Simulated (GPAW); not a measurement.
## CsI (Fm-3m): the I K absorption edge

Aim: the near-edge shape at the I K edge of CsI (Fm-3m), and what the core hole does to it.

Program: GPAW 26.7.0. Level of theory: X-ray absorption from dipole matrix elements to empty bands, plane-wave PAW LDA. Results are calculated unless marked as measured.

### 1. The structure

The structure is cubic, space group Fm-3m (No. 225). Conventional cell: a = 7.810 Å, b = 7.810 Å, c = 7.810 Å, α = 90.00°, β = 90.00°, γ = 90.00°. Nearest to Cs lie 6 I at 3.91 Å. Nearest to I lie 6 Cs at 3.91 Å. Farther neighbours and most contacts between anions are not listed.

Structure file:

```
Cs I
1.0
     0.00000    3.90508    3.90508
     3.90508    0.00000    3.90508
     3.90508    3.90508    0.00000
Cs I
1 1
Direct
  0.00000 0.00000 0.00000
  0.50000 0.50000 0.50000
```

### 2. The field without a hole

The ground state comes first: it tells whether the system has a gap, which decides how the excited electron is treated.

Contents of scf.py:

```python
import numpy as np
from ase import Atoms
from ase.parallel import parprint, paropen
from gpaw import GPAW, PW, FermiDirac, Mixer, MixerDif, setup_paths
from gpaw.test import gen
setup_paths.insert(0, '.')
gen('I', name='nch1s', xcname='LDA', corehole=(1, 0, 0), write_xml=True)
from gpaw.mpi import world
world.barrier()

atoms = Atoms('CsI',
    cell=[[0, 3.90508125, 3.90508125],
     [3.90508125, 0, 3.90508125],
     [3.90508125, 3.90508125, 0]],
    scaled_positions=[[0, 0, 0],
     [0.5, 0.5, 0.5]],
    pbc=True)
atoms.calc = calc = GPAW(legacy_gpaw=True, mode=PW(430), xc='LDA', setups={1: 'nch1s'},
    kpts={'size': (6, 6, 6), 'gamma': True}, occupations=FermiDirac(0.05),
    charge=0, mixer=Mixer(0.1, 5, 50), maxiter=150,
    convergence={'density': 0.0001}, txt='scf.txt')
energy = atoms.get_potential_energy() + calc.get_reference_energy()
ef = calc.get_fermi_level()
out = dict(energy=energy, fermi=ef, forces=atoms.get_forces().tolist())
parprint(f'all-electron energy {energy:.4f} eV, Fermi level {ef:.4f} eV')
ev = np.array([[calc.get_eigenvalues(k, s) for k in range(len(calc.get_ibz_k_points()))] for s in range(calc.get_number_of_spins())])
out['homo'], out['lumo'], out['counts'] = ev[ev < ef].max(), ev[ev > ef].min(), sorted(set((ev < ef).sum((0, 2)).tolist()))
out['filled'] = (ev[:, 0] < ef).sum(1).tolist()
import json
with paropen('out.json', 'w') as f:
    json.dump(out, f)
```

The run is started by

```sh
OMP_NUM_THREADS=1 mpirun -n 4 gpaw python scf.py
```

Numbers of over 12 decimals in the logs are rounded to 6 here.

Log:

```text
Input parameters:
  convergence: {density: 0.0001}
  kpts: {gamma: True,
         size: (6, 6, 6)}
  maxiter: 150
  mixer: {backend: pulay,
          beta: 0.1,
          method: separate,
          nmaxold: 5,
          weight: 50}
  mode: {ecut: 430.0,
         name: pw}
  occupations: {fixmagmom: False,
                name: fermi-dirac,
                width: 0.05}
  setups: {1: nch1s}

Initialize ...

[... PAW data sets ...]

Reference energy: -405017.750490  # eV

Spin-paired calculation

[... convergence settings ...]
Symmetries present (total): 48
  [... symmetry matrices ...]

216 k-points: 6 x 6 x 6 Monkhorst-Pack grid + [1/12,1/12,1/12]
16 k-points in the irreducible part of the Brillouin zone
       k-points in crystal coordinates                weights
   0:     0.00000000    0.00000000    0.00000000          1/216
   1:     0.16666667    0.16666667    0.00000000          6/216
   2:     0.16666667    0.16666667    0.16666667          8/216
   3:     0.33333333    0.16666667    0.16666667         12/216
   4:     0.33333333    0.33333333   -0.33333333         12/216
   5:     0.33333333    0.33333333    0.00000000          6/216
   6:     0.33333333    0.33333333    0.16666667         24/216
   7:     0.33333333    0.33333333    0.33333333          8/216
   8:     0.50000000    0.33333333   -0.33333333         24/216
   9:     0.50000000    0.33333333   -0.16666667         12/216
          ...
  15:     0.50000000    0.50000000    0.50000000          4/216

Wave functions: Plane wave expansion
  Cutoff energy: 430.000 eV
  Number of coefficients (min, max): 2390, 2450
  Pulay-stress correction: 0.000000 eV/Ang^3 (de/decut=0.000000)
  Using FFTW library
  Wavefunction extrapolation:
    Improved wavefunction reuse through dual PAW basis

Occupation numbers: Fermi-Dirac:
  width: 0.0500  # eV

Eigensolver
   Davidson(niter=2)

Densities:
  Coarse grid: 27*27*27 grid
  Fine grid: 54*54*54 grid
  Total Charge: 0.000000

Density mixing:
  Method: separate
  Backend: pulay
  Linear mixing parameter: 0.1
  old densities: 5
  Width of damping distribution: 1.1
  Damping of long wavelength oscillations: 50

[... Hamiltonian set-up ...]
Number of atoms: 2
Number of atomic orbitals: 9
Number of bands in calculation: 9
Number of valence electrons: 16
Bands to converge: occupied

... initialized

Initializing position-dependent things.

Density initialized from atomic densities
Creating initial wave functions:
  9 bands from LCAO basis set

                   I

       Cs

Atomic positions and initial magnetic moments

Positions:
   0 Cs     0.000000    0.000000    0.000000    ( 0.0000,  0.0000,  0.0000)
   1 I      3.905081    3.905081    3.905081    ( 0.0000,  0.0000,  0.0000)

Unit cell:
           periodic     x           y           z      points  spacing
  1. axis:    yes    0.000000    3.905081    3.905081    27     0.1670
  2. axis:    yes    3.905081    0.000000    3.905081    27     0.1670
  3. axis:    yes    3.905081    3.905081    0.000000    27     0.1670

  Lengths:   5.522619   5.522619   5.522619
  Angles:   60.000000  60.000000  60.000000

Effective grid spacing dv^(1/3) = 0.1822

iter:   1    -6.238863
iter:   2    -6.170127   -2.28  -1.23
iter:   3    -6.040671   -2.16  -1.30
iter:   4    -6.028314   -2.74  -1.56
iter:   5    -6.026311   -3.19  -1.73
iter:   6    -6.024543c  -4.23  -2.26
iter:   7    -6.024256c  -3.77  -2.42
iter:   8    -6.023910c  -4.68  -2.59
iter:   9    -6.023935c  -5.36  -3.19
iter:  10    -6.023904c  -5.68  -2.99
iter:  11    -6.023905c  -6.59  -3.88
iter:  12    -6.023905c  -6.98  -4.17c
iter:  13    -6.023905c  -7.12  -4.05c
iter:  14    -6.023904c  -8.43c -4.33c

Converged after 14 iterations.

Dipole moment: (-0.000000, -0.000000, -0.000000) |e|*Ang

Energy contributions relative to reference atoms: (reference = -405017.750490)

Kinetic:         +4.670793
Potential:       -4.930507
External:        +0.000000
XC:              -5.694506
Entropy (-ST):   -0.000000
Local:           -0.069684
SIC:             +0.000000
--------------------------
Free energy:     -6.023904
Extrapolated:    -6.023904

Showing only first 2 kpts
 Kpt  Band  Eigenvalues  Occupancy
  0     6      0.39184    2.00000
  0     7      0.39184    2.00000
  0     8      3.93435    0.00000

  1     6      0.35186    2.00000
  1     7      0.35186    2.00000
  1     8      4.52642    0.00000

Fermi level: 1.84537

Gap: 3.543 eV
Transition (v -> c):
  (s=0, k=0, n=7, [0.00, 0.00, 0.00]) -> (s=0, k=0, n=8, [0.00, 0.00, 0.00])
No difference between direct/indirect transitions

Forces in eV/Ang:
  0 Cs    0.00000   -0.00000    0.00000
  1 I     0.00000    0.00000    0.00000
Scalar-relativistic atomic LDA calculation for I (Iodine, Z=53)
Core hole in 1s state (1s occupation: 2.0)
750 radial gridpoints.
|------------------------------------------------|
|------------------------------------------------|
[... the atom generator's iteration count ...]

Energy contributions:
-------------------------
Kinetic:    +7449.955612
XC:          -175.139014
Potential: -14381.528657
-------------------------
Total:      -7106.712060

state      eigenvalue         ekin         rmax
-----------------------------------------------
1s^2.0 : -1209.139615  1543.035640        0.018
2s^2.0 :  -186.928855   323.216333        0.099
2p^6.0 :  -168.047964   304.619507        0.079
3s^2.0 :   -37.712101    93.981618        0.286
3p^6.0 :   -31.567703    87.105136        0.280
3d^10.0:   -22.279455    79.604171        0.232
4s^2.0 :    -6.613382    26.829787        0.681
4p^6.0 :    -4.680349    23.091242        0.715
4d^10.0:    -1.849952    16.785462        0.778
5s^2.0 :    -0.647743     4.526909        1.696
5p^5.0 :    -0.266097     2.796681        2.019
-----------------------------------------------
(units: Bohr and Hartree)

Generating PAW setup
Kinetic energy of the core from tauc = 7665.929858056256
Cutoffs:
rc(s)=2.200
rc(p)=2.200
rc(d)=2.200
rc(vbar)=1.980
rc(comp)=2.200
rc(nct)=2.200

Kinetic energy of the core states: 7426.918390
Charge: 0.0
Core electrons: 46.0
Valence electrons: 7.0
Pseudo-core charge: 1.967241
Shape function alpha=2.066
Pseudo-electron charge 9.858615
state    eigenvalue         norm
--------------------------------
5s(2) :    -0.647743     1.314114
*s    :     0.352257
5p(5) :    -0.266097     1.052629
*p    :     0.733903
*d    :     0.000000
--------------------------------

Diagonalizing with gridspacing h=0.050

state   all-electron     PAW
-------------------------------
5s:      -0.647743    -0.648146
5p:      -0.266097    -0.266411
*d:                    0.036048
*f:                    0.073074
-------------------------------
all-electron energy -405023.7744 eV, Fermi level 1.8454 eV
```

Run time: 4.8 s. Hardware: 4 MPI ranks of Arm Neoverse V2, shared host; peak memory 0.17 GiB; 19 s of CPU time.

The mesh shows a gap of 3.54 eV, so the hole is first treated in a charged cell, without the excited electron.

### 3. Spectrum without a core hole, I atom 2

This cheap baseline ignores the attraction of the hole: it shows the absorber's empty states as they are in the ground state. The data set with a hole of occupation 0 only carries the core orbital.

The absorber has 6 Cs at 3.91 Å (octahedral, site symmetry m-3m).

Contents of xas.py:

```python
import numpy as np
from ase import Atoms
from ase.parallel import parprint, paropen
from gpaw import GPAW, PW, FermiDirac, Mixer, MixerDif, setup_paths
from gpaw.test import gen
setup_paths.insert(0, '.')
gen('I', name='nch1s', xcname='LDA', corehole=(1, 0, 0), write_xml=True)
from gpaw.mpi import world
world.barrier()

atoms = Atoms('CsI',
    cell=[[0, 3.90508125, 3.90508125],
     [3.90508125, 0, 3.90508125],
     [3.90508125, 3.90508125, 0]],
    scaled_positions=[[0, 0, 0],
     [0.5, 0.5, 0.5]],
    pbc=True)
atoms.calc = calc = GPAW(legacy_gpaw=True, mode=PW(430), xc='LDA', setups={1: 'nch1s'},
    kpts={'size': (6, 6, 6), 'gamma': True}, occupations=FermiDirac(0.02),
    charge=0, mixer=Mixer(0.1, 5, 50), maxiter=150,
    convergence={'density': 0.0001}, txt='scf.txt')
energy = atoms.get_potential_energy() + calc.get_reference_energy()
ef = calc.get_fermi_level()
out = dict(energy=energy, fermi=ef, forces=atoms.get_forces().tolist())
parprint(f'all-electron energy {energy:.4f} eV, Fermi level {ef:.4f} eV')
ev = np.array([[calc.get_eigenvalues(k, s) for k in range(len(calc.get_ibz_k_points()))] for s in range(calc.get_number_of_spins())])
out['homo'], out['lumo'], out['counts'] = ev[ev < ef].max(), ev[ev > ef].min(), sorted(set((ev < ef).sum((0, 2)).tolist()))
out['filled'] = (ev[:, 0] < ef).sum(1).tolist()

from ase.units import Ha
from gpaw.xas import dipole_matrix_elements
nb = int(calc.get_number_of_electrons() / 2) + 74
top, nb = nb, nb + 8 + nb // 12
nscf = calc.fixed_density(kpts={'size': (4, 4, 4), 'gamma': True}, nbands=nb,
    convergence={'bands': top, 'eigenstates': 1e-5}, maxiter=60, txt='nscf.txt')
cell = atoms.cell.array
ops = [cell.T @ U.T @ np.linalg.inv(cell.T) for U in nscf.wfs.kd.symmetry.op_scc]
filled = [8]  # bands filled in the ground state, by spin
E = np.arange(-25, 34, 0.1)
fwhm = np.interp(E, [4, 25], [10.6, 10.6])
Y, X, zero, highest = 0, 0, 1e9, 1e9
for spin in range(nscf.get_number_of_spins()):
    wfs = nscf.wfs
    A = dipole_matrix_elements(wfs.setups[1])
    eps = np.zeros((wfs.kd.nibzkpts, nb))
    d = np.zeros((3, A.shape[1], wfs.kd.nibzkpts, nb), complex)
    for kpt in wfs.kpt_u:
        if kpt.s == spin and 1 in kpt.P_ani:
            eps[kpt.k] = kpt.eps_n * Ha
            d[:, :, kpt.k] = (kpt.weight * wfs.nspins / 2) ** 0.5 * np.inner(A, kpt.P_ani[1])
    world.sum(eps)
    world.sum(d)
    T = np.einsum('amkn,bmkn->abkn', d, d.conj()).real
    T = sum(np.einsum('ai,ijkn,bj->abkn', R, T, R) for R in ops) / len(ops)
    empty = np.ones_like(eps, bool) & (np.arange(nb) >= filled[spin])
    zero, highest = min(zero, eps[empty].min()), min(highest, eps[:, top - 1].min())
    lines = [(eps, T, empty)] if spin == 0 else lines + [(eps, T, empty)]
for eps, T, empty in lines:
    f = np.einsum('aakn->akn', T).reshape(3, -1)
    x = eps.ravel() - zero
    w = np.interp(x, E, fwhm) / 2.35482
    g = np.exp(-0.5 * ((E[:, None] - x) / w) ** 2) / (w * (2 * np.pi) ** 0.5)
    Y = Y + (f * empty.ravel()) @ g.T
    X = X + (f * ~empty.ravel()) @ g.T
out.update(E=E.round(2).tolist(), xas=Y.tolist(), xes=X.tolist(), zero=zero, valid=highest - zero, nk=len(eps), nb=nb)
for i in range(0, len(E), 10):
    parprint(f'{E[i]:7.2f}', *(f'{v:10.3e}' for v in Y[:, i]))
import json
with paropen('out.json', 'w') as f:
    json.dump(out, f)
```

The run is started by

```sh
OMP_NUM_THREADS=1 mpirun -n 4 gpaw python xas.py
```

Log:

```text
Input parameters:
  convergence: {density: 0.0001}
  kpts: {gamma: True,
         size: (6, 6, 6)}
  maxiter: 150
  mixer: {backend: pulay,
          beta: 0.1,
          method: separate,
          nmaxold: 5,
          weight: 50}
  mode: {ecut: 430.0,
         name: pw}
  occupations: {fixmagmom: False,
                name: fermi-dirac,
                width: 0.02}
  setups: {1: nch1s}

Initialize ...

[...]
*p    :     0.733903
*d    :     0.000000
--------------------------------

Diagonalizing with gridspacing h=0.050

state   all-electron     PAW
-------------------------------
5s:      -0.647743    -0.648146
5p:      -0.266097    -0.266411
*d:                    0.036048
*f:                    0.073074
-------------------------------
all-electron energy -405023.7744 eV, Fermi level 1.8454 eV
[...]
32.00  1.184e-08  1.184e-08  1.184e-08
  33.00  1.163e-08  1.163e-08  1.163e-08
[key lines of the parts left out:]
Converged after 14 iterations.
Dipole moment: (-0.000000, -0.000000, -0.000000) |e|*Ang
Free energy:     -6.023904
Fermi level: 1.84537
```

It took 13 s on 4 MPI ranks; peak memory 0.21 GiB.

The I K spectrum, I atom 2, no core hole (energy from the lowest empty level; intensity scaled to a mean of 1 over the first 20 eV):

| E (eV) | intensity |
| --- | --- |
| -2.0 | 0.31 |
| -1.0 | 0.40 |
| 0.0 | 0.51 |
| 1.0 | 0.61 |
| 2.0 | 0.72 |
| 3.0 | 0.82 |
| 4.0 | 0.90 |
| 5.0 | 0.97 |
| 6.0 | 1.02 |
| 7.0 | 1.05 |
| 8.0 | 1.08 |
| 9.0 | 1.09 |
| 10.0 | 1.09 |
| 11.0 | 1.09 |
| 12.0 | 1.09 |
| 13.0 | 1.09 |
| 14.0 | 1.09 |
| 15.0 | 1.08 |
| 16.0 | 1.08 |
| 17.0 | 1.09 |
| 18.0 | 1.09 |
| 19.0 | 1.10 |
| 20.0 | 1.11 |
| 21.0 | 1.12 |
| 22.0 | 1.13 |
| 23.0 | 1.14 |
| 24.0 | 1.14 |
| 25.0 | 1.15 |
| 26.0 | 1.14 |
| 27.0 | 1.14 |
| 28.0 | 1.13 |
| 29.0 | 1.12 |
| 30.0 | 1.10 |
| 31.0 | 1.09 |
| 32.0 | 1.07 |

Main maxima below 27 eV (height): 25.2 eV (1.15). A K edge sees empty p states on the absorber.

The same matrix elements for filled bands give the I K emission of I atom 2 (ground-state approximation; energy from the lowest empty level, largest value 1):

| E (eV) | emission |
| --- | --- |
| -24.00 | 0.00 |
| -23.25 | 0.00 |
| -22.50 | 0.00 |
| -21.75 | 0.00 |
| -21.00 | 0.00 |
| -20.25 | 0.00 |
| -19.50 | 0.00 |
| -18.75 | 0.00 |
| -18.00 | 0.01 |
| -17.25 | 0.01 |
| -16.50 | 0.02 |
| -15.75 | 0.03 |
| -15.00 | 0.05 |
| -14.25 | 0.07 |
| -13.50 | 0.10 |
| -12.75 | 0.15 |
| -12.00 | 0.20 |
| -11.25 | 0.26 |
| -10.50 | 0.34 |
| -9.75 | 0.43 |
| -9.00 | 0.52 |
| -8.25 | 0.62 |
| -7.50 | 0.72 |
| -6.75 | 0.82 |
| -6.00 | 0.89 |
| -5.25 | 0.95 |
| -4.50 | 0.99 |
| -3.75 | 1.00 |
| -3.00 | 0.98 |
| -2.25 | 0.94 |
| -1.50 | 0.87 |
| -0.75 | 0.79 |
| 0.00 | 0.69 |
| 0.75 | 0.59 |
| 1.50 | 0.49 |
| 2.25 | 0.40 |
| 3.00 | 0.31 |

Emission maxima: -3.8 eV (1.00).

### 4. Reference energy of the supercell

The photon energy needs a difference of total energies, so the cell and mesh of the coming hole run are first run without a hole.

scf.py: that of step 2 with these lines changed.

```diff
@@ -10,11 +10,17 @@
 
-atoms = Atoms('CsI',
-    cell=[[0, 3.90508125, 3.90508125],
-     [3.90508125, 0, 3.90508125],
-     [3.90508125, 3.90508125, 0]],
+atoms = Atoms('Cs4I4',
+    cell=[[0, 0, 7.8101625],
+     [7.8101625, 0, 0],
+     [0, 7.8101625, 0]],
     scaled_positions=[[0, 0, 0],
-     [0.5, 0.5, 0.5]],
+     [0, 0.5, 0.5],
+     [0.5, 0.5, 0],
+     [0.5, 0, 0.5],
+     [0.5, 0.5, 0.5],
+     [0.5, 0, 0],
+     [0, 0, 0.5],
+     [0, 0.5, 0]],
     pbc=True)
-atoms.calc = calc = GPAW(legacy_gpaw=True, mode=PW(430), xc='LDA', setups={1: 'nch1s'},
-    kpts={'size': (6, 6, 6), 'gamma': True}, occupations=FermiDirac(0.05),
+atoms.calc = calc = GPAW(legacy_gpaw=True, mode=PW(430), xc='LDA', setups={4: 'nch1s'},
+    kpts={'size': (3, 3, 3), 'gamma': True}, occupations=FermiDirac(0.02),
     charge=0, mixer=Mixer(0.1, 5, 50), maxiter=150,
```

The run is started by

```sh
OMP_NUM_THREADS=1 mpirun -n 4 gpaw python scf.py
```

Log:

```text
Input parameters:
  convergence: {density: 0.0001}
  kpts: {gamma: True,
         size: (3, 3, 3)}
  maxiter: 150
  mixer: {backend: pulay,
          beta: 0.1,
          method: separate,
          nmaxold: 5,
          weight: 50}
  mode: {ecut: 430.0,
         name: pw}
  occupations: {fixmagmom: False,
                name: fermi-dirac,
                width: 0.02}
  setups: {4: nch1s}

Initialize ...

[...]
5s(2) :    -0.647743     1.314114
*s    :     0.352257
5p(5) :    -0.266097     1.052629
*p    :     0.733903
*d    :     0.000000
--------------------------------

Diagonalizing with gridspacing h=0.050

state   all-electron     PAW
-------------------------------
5s:      -0.647743    -0.648146
5p:      -0.266097    -0.266411
*d:                    0.036048
*f:                    0.073074
-------------------------------
all-electron energy -1620095.0947 eV, Fermi level 1.8454 eV
[key lines of the parts left out:]
Converged after 14 iterations.
Dipole moment: (-0.000000, -0.000000, -0.000000) |e|*Ang
Free energy:    -24.092714
Fermi level: 1.84536
```

Wall time 10 s (4 MPI ranks); peak memory 0.27 GiB.

Reference energy: -1620095.095 eV with the cores included.

(Part 1 of 3 ends here.)

[Banner, clock and machine lines of the logs are left out without a mark of their own.]

[Logs are printed without paths, hosts, clocks, repeated set-up lines and the standing remarks that a program may print on its own settings, such as how far it seeks lower states.]

[Hosts, paths, dates, database ids (printed as entryN), source tags and the programs' standing remarks are cut or masked in the printed files.]

[Lists of maxima count a maximum above −3 eV only where it reaches 4 % of the highest in the window and stands out from its surroundings by 2 % of it (1.5 % where it reaches 55 %); shoulders and weaker maxima are passed over, and of the rest the first, up to two pre-edge ones and the few strongest are named.]
